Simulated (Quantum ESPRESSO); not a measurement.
## Angle-resolved view of trilayer T-MgBr2

Wanted: the bands by layer, the work function or ionisation potential, and valence spectra of trilayer T-MgBr2.

Method: DFT, PBEsol, plane waves, ultrasoft GBRV pseudopotentials, scalar-relativistic, in the first sound run; inputs show where later runs differ, in Quantum ESPRESSO 7.5.

## Step 1: Starting point

The cell holds 9 atoms: 6 Br and 3 Mg. Cell: a = 3.810 Å, b = 3.810 Å, c = 30.650 Å, α = 90.0°, β = 90.0°, γ = 120.0°. It derives from MgBr2. How the cell was made: sheets cut from a layered crystal; 3 sheets. Regions: L1, 1 atom (1 Br); L2, 1 atom (1 Mg); L3, 1 atom (1 Br); mid, 1 atom (1 Mg); rest, 5 atoms (4 Br and 1 Mg). Vacuum lies along c.

## Step 2: Relaxing the atoms

The cut or typed positions aren't at rest, and spectra shift with geometry, so the relaxation comes first. A dispersion term is on, which sets the spacing of the sheets.

relax.in

```
&control
  calculation = 'relax'
  prefix = 'pes'
  outdir = './tmp'
  pseudo_dir = './pp'
  tprnfor = .true.
  nstep = 45
  forc_conv_thr = 0.00117
/
&system
  ibrav = 0
  nat = 9
  ntyp = 2
  ecutwfc = 40.0
  ecutrho = 200.0
  occupations = 'smearing'
  nbnd = 45
  smearing = 'fd'
  degauss = 0.00147
  vdw_corr = 'dft-d3'
  dftd3_version = 4
/
&electrons
  conv_thr = 5.4e-08
  mixing_beta = 0.3
  electron_maxstep = 120
  mixing_mode = 'local-TF'
/
&ions
/
ATOMIC_SPECIES
Br 79.9040 br_pbesol_v1.4.uspp.F.UPF
Mg 24.3050 mg_pbesol_v1.4.uspp.F.UPF
CELL_PARAMETERS angstrom
 3.810000000 0.000000000 0.000000000
 -1.905000000 3.299556788 0.000000000
 0.000000000 0.000000000 30.650000000
ATOMIC_POSITIONS crystal
Br 0.333333333 0.666666667 0.755301794
Mg 0.000000000 0.000000000 0.704241436
Br 0.666666667 0.333333333 0.653181077
Br 0.333333333 0.666666667 0.551060359
Mg 0.000000000 0.000000000 0.500000000
Br 0.666666667 0.333333333 0.448939641
Br 0.333333333 0.666666667 0.346818923
Mg 0.000000000 0.000000000 0.295758564
Br 0.666666667 0.333333333 0.244698206
K_POINTS automatic
6 6 1 0 0 0
```

Launch:

```console
$ OMP_NUM_THREADS=1 mpirun -n 4 pw.x -nk 4 -in relax.in > relax.out
```

The program printed:

```text
Program PWSCF v.7.5 starts

     This program is part of the open-source Quantum ESPRESSO suite
     for quantum simulation of materials; please cite
         "P. Giannozzi et al., J. Phys.:Condens. Matter 21 395502 (2009);
         "P. Giannozzi et al., J. Phys.:Condens. Matter 29 465901 (2017);
         "P. Giannozzi et al., J. Chem. Phys. 152 154105 (2020);
          URL
     in publications or presentations arising from this work. More details at

     Parallel version (MPI & OpenMP), running on       4 processor cores
     Number of MPI processes:                 4
     Threads/MPI process:                     1

     MPI processes distributed on     1 nodes
     514594 MiB available memory on the printing compute node when the environment starts

     Current dimensions of program PWSCF are:
     Max number of different atomic species (ntypx) = 10
     Max number of k-points (npk) =  40000
     Max angular momentum in pseudopotentials (lmaxx) =  4
     Message from routine setup:
     using ibrav=0 with symmetry is DISCOURAGED, use correct ibrav instead

     K-points division:     npool     =       4
     Subspace diagonalization in iterative solution of the eigenvalue problem:
     a serial algorithm will be used

     G-vector sticks info
     --------------------
     sticks:   dense  smooth     PW     G-vecs:    dense   smooth      PW
     Sum         721     583    163               124149    89075   14389

     Using Slab Decomposition

     bravais-lattice index     =            0
     lattice parameter (alat)  =       7.1999  a.u.
     unit-cell volume          =    2600.2054 (a.u.)^3
     number of atoms/cell      =            9
     number of atomic types    =            2
     number of electrons       =        72.00
     number of Kohn-Sham states=           45
     kinetic-energy cutoff     =      40.0000  Ry
     charge density cutoff     =     200.0000  Ry
     scf convergence threshold =      5.4E-08
     mixing beta               =       0.3000
     number of iterations used =            8  local-TF  mixing
     energy convergence thresh.=      1.0E-04
     force convergence thresh. =      1.2E-03
     Exchange-correlation= SLA  PW   PSX  PSC
                           (   1   4  10   8   0   0   0)
     nstep                     =           45

     celldm(1)=   7.199857  celldm(2)=   0.000000  celldm(3)=   0.000000
     celldm(4)=   0.000000  celldm(5)=   0.000000  celldm(6)=   0.000000

     crystal axes: (cart. coord. in units of alat)
               a(1) = (   1.000000   0.000000   0.000000 )
               a(2) = (  -0.500000   0.866025   0.000000 )
               a(3) = (   0.000000   0.000000   8.044619 )

     reciprocal axes: (cart. coord. in units 2 pi/alat)
               b(1) = (  1.000000  0.577350 -0.000000 )
               b(2) = (  0.000000  1.154701  0.000000 )
               b(3) = (  0.000000 -0.000000  0.124307 )

     PseudoPot. # 1 for Br read from file:
     ./pp/br_pbesol_v1.4.uspp.F.UPF
     Pseudo is Ultrasoft + core correction, Zval =  7.0
     Generated by new atomic code, or converted to UPF format
     Using radial grid of  879 points,  6 beta functions with:
                l(1) =   0
                l(2) =   0
                l(3) =   1
                l(4) =   1
                l(5) =   2
                l(6) =   2
     Q(r) pseudized with  8 coefficients,  rinner =    1.200   1.200   1.200
                                                       1.200   1.200

     PseudoPot. # 2 for Mg read from file:
     ./pp/mg_pbesol_v1.4.uspp.F.UPF
     Pseudo is Ultrasoft, Zval = 10.0
     Generated by new atomic code, or converted to UPF format
     Using radial grid of  821 points,  7 beta functions with:
                l(1) =   0
                l(2) =   0
                l(3) =   0
                l(4) =   1
                l(5) =   1
                l(6) =   2
                l(7) =   2
     Q(r) pseudized with  8 coefficients,  rinner =    1.200   1.200   1.200
                                                       1.200   1.200

     atomic species   valence    mass     pseudopotential
     Br                7.00    79.90400     Br( 1.00)
     Mg               10.00    24.30500     Mg( 1.00)

     12 Sym. Ops., with inversion, found

   Cartesian axes

     site n.     atom                  positions (alat units)
         1        Br     tau(   1) = (  -0.0000000   0.5773503   6.0761155  )
         2        Mg     tau(   2) = (   0.0000000   0.0000000   5.6653543  )
         3        Br     tau(   3) = (   0.5000000   0.2886751   5.2545932  )
         4        Br     tau(   4) = (  -0.0000000   0.5773503   4.4330709  )
         5        Mg     tau(   5) = (   0.0000000   0.0000000   4.0223097  )
         6        Br     tau(   6) = (   0.5000000   0.2886751   3.6115486  )
         7        Br     tau(   7) = (  -0.0000000   0.5773503   2.7900262  )
         8        Mg     tau(   8) = (   0.0000000   0.0000000   2.3792651  )
         9        Br     tau(   9) = (   0.5000000   0.2886751   1.9685039  )

     --------------------------------------------
     DFT-D3 Dispersion Correction (3-body terms):
     --------------------------------------------
       Reference C6 values for interpolation:

         atom   Coordination number   C6
         Mg         0.000          1366.75
         Mg         0.963           902.54
         Mg         1.950           351.12
         Br         0.000           334.26
         Br         0.997           338.48

       Values used:

         atom   Coordination number  R0_AB[au]  C6      C8
         Br         3.209            3.181    338.47  21401.43
         Mg         6.458            3.292    351.12  31436.69
         Br         3.329            3.181    338.47  21401.43
         Br         3.331            3.181    338.47  21401.43
         Mg         6.469            3.292    351.12  31436.69
         Br         3.331            3.181    338.47  21401.43
         Br         3.329            3.181    338.47  21401.43
         Mg         6.458            3.292    351.12  31436.69
         Br         3.209            3.181    338.47  21401.43

         Molecular C6 ( Ry / a.u.^6 ) =     27184.77

     number of k points=     7  Fermi-Dirac smearing, width (Ry)=  0.0015
                       cart. coord. in units 2pi/alat
        k(    1) = (   0.0000000   0.0000000   0.0000000), wk =   0.0555556
        k(    2) = (   0.0000000   0.1924501   0.0000000), wk =   0.3333333
        k(    3) = (   0.0000000   0.3849002   0.0000000), wk =   0.3333333
[...]
energy             new  =    -619.5448147786 Ry

     CASE: energy            _new < energy            _old

     new trust radius        =       0.0010725664 bohr
     new conv_thr            =       0.0000000005 Ry

ATOMIC_POSITIONS (crystal)
[...]
XML data file
     NEW-OLD atomic charge density approx. for the potential

[...]
per-process dynamical memory:   167.6 Mb

     Self-consistent Calculation

[...]
Threshold (ethr) on eigenvalues was too large:
     Diagonalizing with lowered threshold

[...]
total energy              =    -619.54481804 Ry
[...]
iteration #  5     ecut=    40.00 Ry     beta= 0.30
     Davidson diagonalization with overlap
     ethr =  5.49E-11,  avg # of iterations =  1.4

[...]
total cpu time spent up to now is      246.8 secs

     total energy              =    -619.54481803 Ry
     estimated scf accuracy    <       0.00000002 Ry

     iteration #  6     ecut=    40.00 Ry     beta= 0.30
     Davidson diagonalization with overlap
     ethr =  3.27E-11,  avg # of iterations =  3.6

     negative rho (up, down):  1.028E-04 0.000E+00

     total cpu time spent up to now is      249.5 secs

     total energy              =    -619.54481804 Ry
     estimated scf accuracy    <          5.7E-09 Ry

     iteration #  7     ecut=    40.00 Ry     beta= 0.30
     Davidson diagonalization with overlap
     ethr =  7.93E-12,  avg # of iterations =  3.7

     negative rho (up, down):  1.030E-04 0.000E+00

     total cpu time spent up to now is      252.1 secs

     total energy              =    -619.54481803 Ry
     estimated scf accuracy    <          5.3E-09 Ry

     iteration #  8     ecut=    40.00 Ry     beta= 0.30
     Davidson diagonalization with overlap
     ethr =  7.33E-12,  avg # of iterations =  1.9

     negative rho (up, down):  1.033E-04 0.000E+00

     total cpu time spent up to now is      254.5 secs

     total energy              =    -619.54481804 Ry
     estimated scf accuracy    <          4.0E-09 Ry

     iteration #  9     ecut=    40.00 Ry     beta= 0.30
     Davidson diagonalization with overlap
     ethr =  5.54E-12,  avg # of iterations =  2.6

     negative rho (up, down):  1.050E-04 0.000E+00

     total cpu time spent up to now is      257.0 secs

     total energy              =    -619.54481803 Ry
     estimated scf accuracy    <          1.9E-09 Ry

     iteration # 10     ecut=    40.00 Ry     beta= 0.30
     Davidson diagonalization with overlap
     ethr =  2.69E-12,  avg # of iterations =  2.3

     negative rho (up, down):  1.054E-04 0.000E+00

     total cpu time spent up to now is      259.5 secs

     total energy              =    -619.54481803 Ry
     estimated scf accuracy    <          2.1E-09 Ry

     iteration # 11     ecut=    40.00 Ry     beta= 0.30
     Davidson diagonalization with overlap
     ethr =  2.69E-12,  avg # of iterations =  1.9

     negative rho (up, down):  1.053E-04 0.000E+00

     total cpu time spent up to now is      261.8 secs

     total energy              =    -619.54481803 Ry
     estimated scf accuracy    <          8.0E-10 Ry

     iteration # 12     ecut=    40.00 Ry     beta= 0.30
     Davidson diagonalization with overlap
     ethr =  1.11E-12,  avg # of iterations =  4.9

     negative rho (up, down):  1.044E-04 0.000E+00

     total cpu time spent up to now is      264.4 secs

     End of self-consistent calculation

          k = 0.0000 0.0000 0.0000 ( 11127 PWs)   bands (ev):

[...]
4.6938   4.7060   5.7168   5.9532   6.7378

          k = 0.0000 0.1925 0.0000 ( 11111 PWs)   bands (ev):

[...]
5.5396   5.6201   6.0416   6.1896   6.7237

          k = 0.0000 0.3849 0.0000 ( 11114 PWs)   bands (ev):

[...]
5.4487   5.6463   6.3339   6.4201   6.5836

          k = 0.0000-0.5774 0.0000 ( 11128 PWs)   bands (ev):

[...]
5.2572   5.4100   5.9429   6.1683   6.2297

          k = 0.1667 0.2887 0.0000 ( 11089 PWs)   bands (ev):

[...]
6.0879   6.1103   6.1233   6.8728   6.9416

          k = 0.1667 0.4811 0.0000 ( 11105 PWs)   bands (ev):

[...]
-14.2034 -14.1920  -4.5452  -4.4912  -4.4642  -4.1012  -3.9611  -3.8263
    -3.1567  -3.0599  -3.0045  -2.7246  -2.6228  -2.5224  -2.2193  -2.1190
    -1.9724  -1.8116  -1.7178  -1.6850   4.7971   4.8611   4.9056   5.8476
     6.1563   6.3407   6.5283   6.6034   6.7312

          k = 0.3333 0.5774 0.0000 ( 11127 PWs)   bands (ev):

   -75.0800 -75.0749 -75.0749 -42.0384 -42.0384 -42.0373 -42.0334 -42.0334
   -42.0334 -42.0334 -42.0320 -42.0320 -14.2450 -14.2450 -14.2440 -14.2440
   -14.2196 -14.2196  -4.3526  -4.2775  -4.2102  -3.9003  -3.9003  -3.7649
    -3.7649  -3.6316  -3.6316  -3.2236  -3.1016  -2.9993  -2.1964  -2.1964
    -1.9664  -1.9664  -1.7624  -1.7624   4.7908   5.1034   5.4233   6.3649
     6.3649   6.7859   6.7859   7.2941   7.2941

     the Fermi energy is     2.3207 ev

!    total energy              =    -619.54481804 Ry
     estimated scf accuracy    <          3.2E-10 Ry
     smearing contrib. (-TS)   =       0.00000000 Ry
     internal energy E=F+TS    =    -619.54481804 Ry

     The total energy is F=E-TS. E is the sum of the following terms:
     one-electron contribution =   -2701.50701957 Ry
     hartree contribution      =    1352.17871483 Ry
     xc contribution           =    -168.23334743 Ry
     ewald contribution        =     898.14331435 Ry
     DFT-D3 Dispersion         =      -0.12648021 Ry

     convergence has been achieved in  12 iterations

     negative rho (up, down):  1.044E-04 0.000E+00

     Forces acting on atoms (cartesian axes, Ry/au):

[...]
atom    2 type  2   force =     0.00000000    0.00000000   -0.00049893
     atom    3 type  1   force =     0.00000000   -0.00000000   -0.00073174
     atom    4 type  1   force =    -0.00000000   -0.00000000    0.00022527
     atom    5 type  2   force =     0.00000000    0.00000000    0.00000000
     atom    6 type  1   force =     0.00000000   -0.00000000   -0.00022527
     atom    7 type  1   force =    -0.00000000   -0.00000000    0.00073174
     atom    8 type  2   force =    -0.00000000   -0.00000000    0.00049893
     atom    9 type  1   force =     0.00000000    0.00000000    0.00083741

     Total force =     0.001753     Total SCF correction =     0.000053
     Energy error            =      3.3E-06 Ry
     Gradient error          =      8.4E-04 Ry/Bohr

     bfgs converged in   7 scf cycles and   6 bfgs steps
     (criteria: energy <  1.0E-04 Ry, force <  1.2E-03 Ry/Bohr)

     End of BFGS Geometry Optimization

     Final energy             =    -619.5448180356 Ry

     File ./tmp/pes.bfgs deleted, as requested
Begin final coordinates

ATOMIC_POSITIONS (crystal)
[...]
Mg               0.0000000000        0.0000000000        0.7041049210
Br               0.6666666670        0.3333333330        0.6551927529
Br               0.3333333330        0.6666666670        0.5489407256
Mg              -0.0000000000        0.0000000000        0.5000000000
Br               0.6666666670        0.3333333330        0.4510592744
Br               0.3333333330        0.6666666670        0.3448072471
Mg               0.0000000000        0.0000000000        0.2958950790
Br               0.6666666670        0.3333333330        0.2468698907
End final coordinates

     XML data file, charge density, pseudopotentials, collected wavefunctions

     Called by init_run:

     Called by electrons:

     Called by c_bands:

     Called by *egterg:

     Called by h_psi:
                                        0.00s GPU  (     884 calls)

     General routines

     Parallel routines

=------------------------------------------------------------------------------=
   JOB DONE.
=------------------------------------------------------------------------------=
```

Elapsed: 4.4 min, on 4 MPI ranks of Arm Neoverse V2, shared host; 18 min of CPU time.

The steps of the relaxation:

```csv
step,energy less that of the first step (eV),largest force (eV/Å)
1,0.0000,0.3954
2,-0.0174,0.3460
3,-0.0340,0.2945
4,-0.0539,0.2223
5,-0.0716,0.1107
6,-0.0757,0.0214
7,-0.0758,0.0215
```

The atoms that moved most (Å):

```csv
atom,dx,dy,dz,length
Br1,0.000,0.000,-0.067,0.067
Br9,0.000,0.000,0.067,0.067
Br4,0.000,0.000,-0.065,0.065
Br6,0.000,0.000,0.065,0.065
Br7,0.000,0.000,-0.062,0.062
Br3,0.000,0.000,0.062,0.062
```

Numbers from this step:

* free energy: -8429.3367 eV
* Fermi energy: 2.321 eV
* gap on the k-mesh: 4.550 eV

The relaxation ends 8.4 meV an atom lower, with a largest force of 0.022 eV/Å.

(Part 1 of 5 ends here.)

[Logs are printed without paths, hosts, clocks, repeated set-up lines and the standing remarks that a program may print on its own settings, such as how far it seeks lower states.]

[Hosts, paths, dates, database ids (printed as entryN), source tags and the programs' standing remarks are cut or masked in the printed files.]

[Maps of the electrostatic potential energy from the unnamed code leave out the sawtooth potential of an applied field or a dipole correction, so their vacuum need not be flat; work functions include it.]
